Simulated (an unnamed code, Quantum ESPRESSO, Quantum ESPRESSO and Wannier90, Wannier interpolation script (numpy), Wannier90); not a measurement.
# ZrPt: spin Hall conductivity from Wannier functions

Wanted: a Wannier model of ZrPt with spin–orbit coupling and its spin Hall conductivity.

Method: PBE, plane waves, spinors with spin–orbit coupling; Wannier interpolation, in Quantum ESPRESSO and Wannier90.

Most raw output is cut from this account.

### 1. Set-up

It takes space group Cmcm (No. 63, orthorhombic). The conventional cell has a = 3.433 Å, b = 10.407 Å, c = 4.282 Å, α = 90.00°, β = 90.00°, γ = 90.00°. Zr has 7 Pt at 2.77 to 2.98 Å nearest. Nearest to Pt lie 7 Zr at 2.77 to 2.98 Å and 2 Pt at 2.88 Å. Farther neighbours are not listed.

The cell is taken from the Materials Project. The cell comes from a database of computed structures and need not be a phase that has been made.

### 2. SCF on spinors

A spin Hall current needs spin–orbit coupling here, so the states are spinors from the start. The run fixes the density and the energy scale for the windows of the Wannier step.

Contents of scf.in:

```
&control
  calculation = 'scf', prefix = 'w', outdir = './tmp', pseudo_dir = './pseudo'
/
&system
  ibrav = 0, nat = 4, ntyp = 2
  ecutwfc = 63
  occupations = 'smearing', smearing = 'fd', degauss = 0.003675
  nbnd = 107
  noncolin = .true., lspinorb = .true.
/
&electrons
  conv_thr = 1e-09, mixing_beta = 0.4, mixing_mode = 'plain', electron_maxstep = 100
/
CELL_PARAMETERS angstrom
 1.71666256 -5.20340752 0.00000000
 1.71666256 5.20340752 0.00000000
 0.00000000 0.00000000 4.28243150
ATOMIC_SPECIES
 Zr 1.0 Zr.upf
 Pt 1.0 Pt.upf
ATOMIC_POSITIONS crystal
 Zr 0.85874984 0.14125016 0.75000000
 Zr 0.14125016 0.85874984 0.25000000
 Pt 0.59226488 0.40773512 0.75000000
 Pt 0.40773512 0.59226488 0.25000000
K_POINTS automatic
 5 5 4 0 0 0
```

The run is started by

```bash
> OMP_NUM_THREADS=1 mpirun -n 4 pw.x -nk 4 -in scf.in > scf.out
```

The job ended after 3.2 min (4 MPI ranks of Arm Neoverse V2, shared host; 13 min of CPU time).

This step gave:

```
Fermi energy : 18.10 eV
```

The run, held to time reversal, converged; its Fermi energy lies at 18.10 eV on this program's zero.

### 3. Reference path

A path that lies mostly off the mesh serves as the test of the interpolation.

Contents of bands.in:

```
&control
  calculation = 'bands', prefix = 'w', outdir = './tmp', pseudo_dir = './pseudo', verbosity = 'low'
/
&system
  ibrav = 0, nat = 4, ntyp = 2
  ecutwfc = 63
  occupations = 'smearing', smearing = 'fd', degauss = 0.003675
  nbnd = 107
  noncolin = .true., lspinorb = .true.
/
&electrons
  conv_thr = 1e-09, mixing_beta = 0.4, mixing_mode = 'plain', electron_maxstep = 100, diago_full_acc = .true.
/
CELL_PARAMETERS angstrom
 1.71666256 -5.20340752 0.00000000
 1.71666256 5.20340752 0.00000000
 0.00000000 0.00000000 4.28243150
ATOMIC_SPECIES
 Zr 1.0 Zr.upf
 Pt 1.0 Pt.upf
ATOMIC_POSITIONS crystal
 Zr 0.85874984 0.14125016 0.75000000
 Zr 0.14125016 0.85874984 0.25000000
 Pt 0.59226488 0.40773512 0.75000000
 Pt 0.40773512 0.59226488 0.25000000
K_POINTS crystal_b
6
 0.00000000 0.00000000 0.00000000 10
 -0.50000000 0.50000000 0.00000000 10
 -0.27721035 0.72278965 0.00000000 10
 0.27721035 0.27721035 0.00000000 10
 0.00000000 0.00000000 0.00000000 10
 0.00000000 0.00000000 0.50000000 10
```

The run is started by

```bash
> OMP_NUM_THREADS=1 mpirun -n 4 pw.x -nk 4 -in bands.in > bands.out
```

Wall time 4.5 min (4 MPI ranks); 18 min of CPU time.

### 4. States on the Wannier mesh

This interface needs every point of a uniform mesh, without symmetry, and many empty states for the outer window.

Contents of nscf.in:

```
&control
  calculation = 'nscf', prefix = 'w', outdir = './tmp', pseudo_dir = './pseudo', verbosity = 'low'
/
&system
  ibrav = 0, nat = 4, ntyp = 2
  ecutwfc = 63
  occupations = 'smearing', smearing = 'fd', degauss = 0.003675
  nbnd = 178
  noncolin = .true., lspinorb = .true.
  nosym = .true., noinv = .true.
/
&electrons
  conv_thr = 1e-09, mixing_beta = 0.4, mixing_mode = 'plain', electron_maxstep = 100, diago_full_acc = .true.
/
CELL_PARAMETERS angstrom
 1.71666256 -5.20340752 0.00000000
 1.71666256 5.20340752 0.00000000
 0.00000000 0.00000000 4.28243150
ATOMIC_SPECIES
 Zr 1.0 Zr.upf
 Pt 1.0 Pt.upf
ATOMIC_POSITIONS crystal
 Zr 0.85874984 0.14125016 0.75000000
 Zr 0.14125016 0.85874984 0.25000000
 Pt 0.59226488 0.40773512 0.75000000
 Pt 0.40773512 0.59226488 0.25000000
K_POINTS crystal
48
 0.0000000000 0.0000000000 0.0000000000 0.02083333
 0.0000000000 0.0000000000 0.3333333333 0.02083333
 0.0000000000 0.0000000000 0.6666666667 0.02083333
 ... (the rest of the uniform mesh)
```

The run is started by

```bash
> OMP_NUM_THREADS=1 mpirun -n 4 pw.x -nk 4 -in nscf.in > nscf.out
```

It took 9.5 min on 4 MPI ranks.

### 5. Overlaps, projections and spin matrices

Overlaps between neighbouring points give spreads and the position operator; the spin matrices serve the spin current.

Contents of pw2wan.in:

```
&inputpp
  outdir = './tmp', prefix = 'w', seedname = 'w'
  write_mmn = .true., write_amn = .true., write_spn = .true., spn_formatted = .true.
/
```

The run is started by

```bash
> OMP_NUM_THREADS=1 mpirun -n 4 pw2wannier90.x -in pw2wan.in > pw2wannier90.out
```

The job ended after 75 s (4 MPI ranks).

### 6. A variant

This run tests a mistake that is easy to make.

Contents of w.win:

```
num_wann = 72
num_bands = 146
exclude_bands = 1-32
dis_win_max = 54.63
dis_froz_max = 36.46
dis_num_iter = 40
dis_conv_tol = 1e-7
dis_mix_ratio = 0.8
num_iter = 0
conv_tol = 1e-6
conv_window = 4
num_print_cycles = 50
guiding_centres = true
spinors = true
spn_formatted = true
write_u_matrices = true
begin projections
f=0.858750,0.141250,0.750000:s;p;d
f=0.141250,0.858750,0.250000:s;p;d
f=0.592265,0.407735,0.750000:s;p;d
f=0.407735,0.592265,0.250000:s;p;d
end projections
begin unit_cell_cart
ang
 1.71666256 -5.20340752 0.00000000
 1.71666256 5.20340752 0.00000000
 0.00000000 0.00000000 4.28243150
end unit_cell_cart
begin atoms_frac
Zr 0.85874984 0.14125016 0.75000000
Zr 0.14125016 0.85874984 0.25000000
Pt 0.59226488 0.40773512 0.75000000
Pt 0.40773512 0.59226488 0.25000000
end atoms_frac
mp_grid = 4 4 3
begin kpoints
 0.0000000000 0.0000000000 0.0000000000
 0.0000000000 0.0000000000 0.3333333333
 0.0000000000 0.0000000000 0.6666666667
 ... (the rest of the uniform mesh)
end kpoints
```

The run is started by

```bash
> OMP_NUM_THREADS=1 wannier90.x w > wannier90_bad.out
```

The input was rejected at the start.

The program's message: “dis_windows: More states in the frozen window than target WFs”

The fault put into the input: more frozen states than functions.

Every frozen state needs a function of its own, and at some k-point this window holds more states than there are functions. The top of the frozen window has to come down.

### 7. Wannier90

The subspace is chosen for smoothness across the zone with the frozen states kept; with no localisation steps the functions are the projections of the trial orbitals on that subspace.

Edit w.win of step 6 so:

```diff
@@ -4,3 +4,3 @@
 dis_win_max = 54.63
-dis_froz_max = 36.46
+dis_froz_max = 20.1
 dis_num_iter = 40
```

The run is started by

```bash
> OMP_NUM_THREADS=1 mpirun -n 4 wannier90.x w > wannier90.out
```

Wannier90's subspace iteration was stopped at its cap, which is common practice; the check of the interpolation is the first test of the model.

Numbers from this step:

```yaml
gauge_invariant_spread: 68.09 Å²
diagonal_spread: 0.01652 Å²
off_diagonal_spread: 48.16 Å²
total_spread: 116.3 Å²
```

### 8. Check of the interpolation

Before any sum the model is held against the path.

Contents of w.win:

```
(the same file with)
geninterp = true
```

The run is started by

```bash
> OMP_NUM_THREADS=1 postw90.x w > geninterp.out
```

Wannier model against the run's bands. The electronic bands at the labelled points (eV, zero at the Fermi level; # counts the bands kept):

```csv
point,#25,#26,#27,#28,#29,#30,#31,#32
Γ,-0.66,-0.66,1.04,1.04,1.07,1.07,1.59,1.59
halfway,-0.80,-0.80,0.85,0.85,0.96,0.96,1.43,1.43
Y,-0.84,-0.84,0.42,0.42,0.90,0.90,1.58,1.58
halfway,-0.72,-0.72,-0.35,-0.35,1.02,1.02,1.69,1.69
C0,-1.31,-1.31,-1.07,-1.07,-0.23,-0.23,0.24,0.24
halfway,-1.40,-1.40,-0.88,-0.88,-0.41,-0.41,0.19,0.19
Σ0,-1.31,-1.31,-1.07,-1.07,-0.23,-0.23,0.24,0.24
halfway,-1.33,-1.33,-0.20,-0.20,0.40,0.40,1.26,1.26
Γ,-0.66,-0.66,1.04,1.04,1.07,1.07,1.59,1.59
halfway,-0.62,-0.62,0.28,0.28,0.70,0.70,0.91,0.91
Z,-0.83,-0.83,-0.83,-0.83,0.69,0.69,0.69,0.69
```

The same for DFT:

```csv
point,#25,#26,#27,#28,#29,#30,#31,#32
Γ,-0.66,-0.66,1.04,1.04,1.07,1.07,1.59,1.59
Y,-0.84,-0.84,0.42,0.42,0.90,0.90,1.58,1.58
C0,-1.32,-1.32,-1.08,-1.08,-0.20,-0.20,0.26,0.26
Σ0,-1.32,-1.32,-1.08,-1.08,-0.20,-0.20,0.26,0.26
Γ,-0.66,-0.66,1.04,1.04,1.07,1.07,1.59,1.59
Z,-0.87,-0.87,-0.87,-0.87,0.72,0.72,0.72,0.72
```

Numbers from this step:

* miss along the path near the Fermi energy, r.m.s.: 0.0211 eV
* miss along the path near the Fermi energy, largest: 0.1204 eV

### 9. Berry-phase sums

The spin Berry curvature peaks sharply where spin–orbit coupling splits states near the Fermi energy, so the sum is repeated on finer meshes, and a temperature smooths the occupation step.

A script takes Wannier90's subspace and gauge as they are, with no iterations of its own, and reads the exact spin matrices. Pairs of states closer than 0.02 eV are damped in the spin and orbital sums (the key broadening serves the optics alone). Meshes are rounded to multiples of the Wannier mesh, and the results are averaged over the point group, which imposes its zeros and equalities. 

Contents of berry.in:

```
seed = w
model = wannier90
reduce_mesh = true
fermi_energy = 18.10158
temperature = 100
threads = 4
electrons = 28
meshes = 12 12 9  24 24 18  40 40 30
outer_window = 9.91 54.63
frozen_window = 9.91 20.1
broadening = 0.2
```

The run is started by

```bash
> python berry.py berry.in
```

Wall time 54 s (4 threads); peak memory 0.92 GiB.

The model follows the run's bands within 1.5 eV of the Fermi energy to 21 meV r.m.s. and 120 meV at worst, inside the 50 and 400 meV that were set as limits.

On the meshes from coarse to fine the spin Hall component z:xy at 100 K reads -43, 28 and 78 (hbar/e) S/cm. The last step changes it by about 64 %, so the sum is not converged.

T = 100 K, mesh [40, 40, 30]. Spin Hall conductivity against shift of the Fermi energy, zero at the neutral filling; values in (hbar/e) S/cm:

```csv
shift of the Fermi energy (eV),z:xy,x:yz,y:zx
-1.50,448,339,848
-1.40,364,306,808
-1.30,394,290,651
-1.20,456,318,552
-1.10,522,371,424
-1.00,511,412,324
-0.90,404,389,178
-0.80,323,376,122
-0.65,199,329,29.5
-0.55,185,189,-21.2
-0.45,134,154,-16.9
-0.35,61.2,-10.4,-24.6
-0.25,191,60.7,-48.4
-0.15,61.2,86.2,-200
-0.05,42.6,52.7,-195
0.00,78.2,20.1,-230
0.05,106,-20.2,-167
0.15,149,19.8,-0.8
0.25,265,13.6,90.3
0.35,269,-117,130
0.45,59,-193,159
0.55,-48.1,-83.3,141
0.65,-81.4,25.5,75.9
0.80,225,38.8,-95.9
0.90,492,230,19.9
1.00,837,380,172
1.10,750,323,361
1.20,643,195,394
1.30,663,31.6,463
1.40,501,34.9,420
1.50,234,119,443
```

### 10. Spin Hall conductivity by postw90

postw90 gives one component by its own formula, as a check of size and sign.

Contents of w.win:

```
(the same file with)
berry = true
berry_task = shc
shc_method = qiao
berry_kmesh = 12 12 9
shc_alpha = 3
shc_beta = 1
shc_gamma = 2
kubo_adpt_smr = false
kubo_smr_fixed_en_width = 0.02
fermi_energy_min = 17.1016
fermi_energy_max = 19.1016
fermi_energy_step = 0.1
```

The run is started by

```bash
> OMP_NUM_THREADS=1 mpirun -n 4 postw90.x w > shc.out
```

T = 0 K, mesh [12, 12, 9]. Table of spin Hall conductivity, y:zx by shift of the Fermi energy, zero at the Fermi energy typed for the model:

```csv
shift of the Fermi energy (eV),"spin Hall conductivity, y:zx ((hbar/e) S/cm)"
-1.000,356
-0.900,-242
-0.800,-482
-0.700,-321
-0.600,-142
-0.500,-20.1
-0.400,-109
-0.300,-151
-0.200,-453
-0.100,-247
0.000,-87
0.100,-183
0.200,-94.3
0.300,51.6
0.400,58.3
0.500,50.9
0.600,-5.6
0.700,93.8
0.800,-195
0.900,-161
1.000,63.3
```

The scan is centred on the Fermi energy typed for the model. At zero temperature and on this coarse mesh it is a rough check: at zero shift it gives -87, and the dense sum at 100 K gave -230 for this component.

### 11. What came out

| Quantity | Value |
| --- | --- |
| spin Hall conductivity z:xy (spin:current,field) at 100 K | 78 (hbar/e) S/cm |
| orbital Hall conductivity z:xy at 100 K, atom-centred L of all projected shells | 2676 (hbar/e) S/cm |
| Wannier functions | 72, miss along the path 21 meV r.m.s. near the Fermi energy |

The spin Hall conductivity z:xy is 78 (hbar/e) S/cm (in doubt, see below). The largest component of the tensor is another one, y:zx with -230 on the last mesh and -134 on the one before. In doubt: the spin Hall value (not converged in the mesh; on the coarsest mesh the averaging over the point group removed a part that isn't small against it). Only the intrinsic part is computed; wherever there are carriers, scattering adds side-jump and skew parts of either sign. The cell comes from a database of computed structures and need not be a phase that has been made.

[Logs and program files are shortened in this print: banners, set-up blocks, solver, clock and traceback lines can be left out without a mark of their own.]

[Logs are printed without paths, hosts, clocks, repeated set-up lines and the standing remarks that a program may print on its own settings, such as how far it seeks lower states.]

[Hosts, paths, dates, database ids (printed as entryN), source tags and the programs' standing remarks are cut or masked in the printed files.]

[Where a cell is said to come from a database of computed structures, the database is the Materials Project.]

[Lattice constants of own cells that a recipe calls measured were typed without a cited source.]

[This study's Quantum ESPRESSO runs used version 7.5.]
